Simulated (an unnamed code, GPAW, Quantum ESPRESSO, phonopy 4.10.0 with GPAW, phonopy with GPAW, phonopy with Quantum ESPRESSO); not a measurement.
# HfPbO3 (Pm-3m): zone-centre modes from displaced atoms, part 3 of 3

Is this structure of HfPbO3 (Pm-3m) stable at the zone centre, and do the programs agree?

Quantum ESPRESSO 7.5; DFT LDA, scalar-relativistic, plane waves, JTH PAW pseudopotentials (first level; the others are named where they enter).

So far, highest optical zone-centre mode (no LO-TO term) (cm⁻¹): step 5 (from forces to phonons, Quantum ESPRESSO LDA (own cell)) 608; step 8 (from forces to phonons, GPAW LDA (own cell)) 602.

## (11) Force constants by phonopy, GPAW LDA dzp

Level of this step: DFT LDA, scalar-relativistic, numerical atomic orbitals (dzp), GPAW PAW setups (phonopy 4.10.0 with GPAW).

phonons.py reads:

```python
import numpy as np
import phonopy

ph = phonopy.load('phonopy_disp.yaml', produce_fc=False, is_nac=False)
f = np.load('forces.npy')
ph.forces = f - f.mean(axis=1, keepdims=True)
ph.produce_force_constants()
ph.symmetrize_force_constants()
ph.run_qpoints([[0, 0, 0]])
print('THz', np.round(ph.qpoints.frequencies[0], 3))
ph.set_irreps([0, 0, 0], degeneracy_tolerance=0.05)
ph.show_irreps()
```

Launch:

```
> python phonons.py
```

The log of the run:

```text
THz [-4.108 -4.108 -4.108 -0.     0.     0.     2.987  2.987  2.987  4.038
  4.038  4.038 19.166 19.166 19.166]

-------------------------------
  Irreducible representations
-------------------------------
q-point: [0. 0. 0.]
Point group: m-3m
Point group at q-point: m-3m

Original rotation matrices:

     1         2         3         4         5         6
 --------  --------  --------  --------  --------  --------
  1  0  0  -1  0  0   0 -1  0   0  1  0  -1  0  0   1  0  0
  0  1  0   0 -1  0   1  0  0  -1  0  0   0 -1  0   0  1  0
  0  0  1   0  0 -1   0  0  1   0  0 -1   0  0  1   0  0 -1

     7         8         9        10        11        12
 --------  --------  --------  --------  --------  --------
[...]
13        14        15        16        17        18
 --------  --------  --------  --------  --------  --------
[...]
37        38        39        40        41        42
[...]
43        44        45        46        47        48
[...]
Transformation matrix:

 1.000  0.000  0.000
 0.000  1.000  0.000
[...]
C2        sgd       C3        S6        C4        S4
[...]
C3        S6        C2        sgd       C3        S6
[...]
C4        S4        C3        S6        C4        S4
[...]
C3        S6        C2        sgd       C3        S6
 --------  --------  --------  --------  --------  --------
[...]
C2        sgd       C3        S6        C4        S4
 --------  --------  --------  --------  --------  --------
[...]
0  0 -1   0  0  1   0  0 -1   0  0  1   0  0 -1   0  0  1
  0 -1  0   0  1  0  -1  0  0   1  0  0   0  1  0   0 -1  0

Character table:

  1 (  -4.108): T1u
    ( 3,   0.0) ( 3, 180.0) ( 1,   0.0) ( 1, 180.0) ( 1, 180.0) ( 1,   0.0)
    ( 1,   0.0) ( 1, 180.0) ( 1, 180.0) ( 1,   0.0) ( 1, 180.0) ( 1,   0.0)
    ( 1, 180.0) ( 1,   0.0) ( 1, 180.0) ( 1,   0.0) ( 0,   0.0) ( 0,   0.0)
[...]
4 (  -0.000): T1u
[...]
7 (   2.987): T2u
[...]
10 (   4.038): T1u
[...]
13 (  19.166): T1u
[...]
( 0,   0.0) ( 0,   0.0) ( 1, 180.0) ( 1,   0.0) ( 0,   0.0) ( 0,   0.0)
    ( 1, 180.0) ( 1,   0.0) ( 0,   0.0) ( 0,   0.0) ( 1,   0.0) ( 1, 180.0)
```

Worked out from the results:

* highest optical zone-centre mode (no LO-TO term): 639.3 cm⁻¹
* lowest optical zone-centre mode: -137.0 cm⁻¹

No LO-TO term; unit eigenvectors of the mass-weighted matrix. The modes at Γ (shares of kinetic energy by element, %) (negative means imaginary):

```
mode  frequency (cm⁻¹)  symmetry  Hf %  Pb %  O %
   1            -137.0       T1u     3    29   68
   2            -137.0       T1u     3    29   68
   3            -137.0       T1u     3    29   68
   4               0.0       T1u    41    48   11
   5               0.0       T1u    41    48   11
   6               0.0       T1u    41    48   11
   7              99.6       T2u     0     0  100
   8              99.6       T2u     0     0  100
   9              99.6       T2u     0     0  100
  10             134.7       T1u    53    23   24
  11             134.7       T1u    53    23   24
  12             134.7       T1u    53    23   24
  13             639.3       T1u     3     0   97
  14             639.3       T1u     3     0   97
  15             639.3       T1u     3     0   97
```

The highest optical mode goes from 608 cm⁻¹ in the first level to 639 cm⁻¹ in the same cell.

## (12) Side by side: Quantum ESPRESSO LDA JTH PAW 50 (own cell) and GPAW LDA dzp

Numbers from this step:

```
root-mean-square difference : 18.49 cm⁻¹
largest difference          : 31.37 cm⁻¹
```

Optical modes, paired by symmetry label. Frequencies side by side, by row:

```
q (reciprocal lattice)  mode  Quantum ESPRESSO LDA JTH PAW 50 (own cell) (cm⁻¹)  GPAW LDA dzp (cm⁻¹)
                 0 0 0     1                                             -122.1                 -137
                 0 0 0     2                                             -122.1                 -137
                 0 0 0     3                                             -122.1                 -137
                 0 0 0     7                                              103.7                99.64
                 0 0 0     8                                              103.7                99.64
                 0 0 0     9                                              103.7                99.64
                 0 0 0    10                                              146.7                134.7
                 0 0 0    11                                              146.7                134.7
                 0 0 0    12                                              146.7                134.7
                 0 0 0    13                                                608                639.3
                 0 0 0    14                                                608                639.3
                 0 0 0    15                                                608                639.3
```

The largest difference on the solved modes is 31.4 cm⁻¹, 5.2 % of the first level's highest frequency, on a mode that goes from 608 to 639 cm⁻¹.

## (13) All levels side by side

Results are set side by side.

Optical modes at the zone centre, no LO-TO term. Levels:

```
                                     level  volume (Å³/atom)  highest (cm⁻¹)  median (cm⁻¹)  lowest optical (cm⁻¹)  imaginary modes
Quantum ESPRESSO LDA JTH PAW 50 (own cell)             13.52             608          125.2                 -122.1                3
                   GPAW LDA 650 (own cell)             13.61           601.5          112.1                 -129.4                3
                              GPAW LDA dzp             13.52           639.3          117.2                   -137                3
```

The highest mode spans 601.5 to 639.3 cm⁻¹ over the rows.

## (14) Outcome

```yaml
space_group_after_relaxation: Pm-3m
highest_and_lowest_optical_mode_quantum_espresso_lda_jth_paw_50_own_cell: 608 and -122 cm⁻¹
highest_and_lowest_optical_mode_gpaw_lda_650_own_cell: 602 and -129 cm⁻¹
highest_and_lowest_optical_mode_gpaw_lda_dzp: 639 and -137 cm⁻¹
highest_optical_zone_centre_mode_no_lo_to_term_first_level: 608.0 cm⁻¹
```

With Quantum ESPRESSO LDA the optical modes of HfPbO3 at the zone centre run from 122i to 608 cm⁻¹, so the structure is a saddle point at this level. Without the LO-TO term the highest polar mode is the transverse one. In the first level's cell, GPAW LDA dzp misses Quantum ESPRESSO LDA JTH PAW 50 by 3.0 % of its highest frequency (root mean square). Each in its own relaxed cell, GPAW LDA 650 misses Quantum ESPRESSO LDA JTH PAW 50 by 1.9 % of its highest frequency (root mean square). GPAW LDA 650 (own cell) and GPAW LDA dzp stand 3.5 % apart by the same measure. Imaginary modes count as negative numbers here; near zero a small change of the force constants moves a frequency far, so these shares overstate differences in soft modes and another measure could rank the levels otherwise. The forces of GPAW LDA dzp don't sum to zero, a ripple of the grid, which takes part in the differences above. Every level has imaginary modes at the zone centre, so this structure is a saddle point. No LO-TO term was added to the displaced-cell results, so polar modes near Γ lack their splitting. These are harmonic frequencies at zero temperature: anharmonic shifts and linewidths and thermal expansion are left out. Spin-orbit coupling is left out, which can matter for the heavy elements here. The unnamed code's run uses PAW files made for PBE under another functional. The structure comes from a database and need not be the phase that is stable at ambient conditions.

Measured cost of this study's runs, whether or not they are used above (LDA, HfPbO3, 5 atoms), on shared hosts:

| program | run | k-mesh | cutoff | basis | supercell | hardware | wall time |
| --- | --- | --- | --- | --- | --- | --- | --- |
| unnamed code | SCF | 4×4×4 | 420 eV | – | – | 4 threads of Intel Xeon at 2.50GHz (Skylake/Cascade Lake) | 2.4 s |

[Host names and launcher messages were left out of these logs when they were recorded.]

[Logs are printed without paths, hosts, clocks, repeated set-up lines and the standing remarks that a program may print on its own settings, such as how far it seeks lower states.]

[Hosts, paths, dates, database ids (printed as entryN), source tags and the programs' standing remarks are cut or masked in the printed files.]
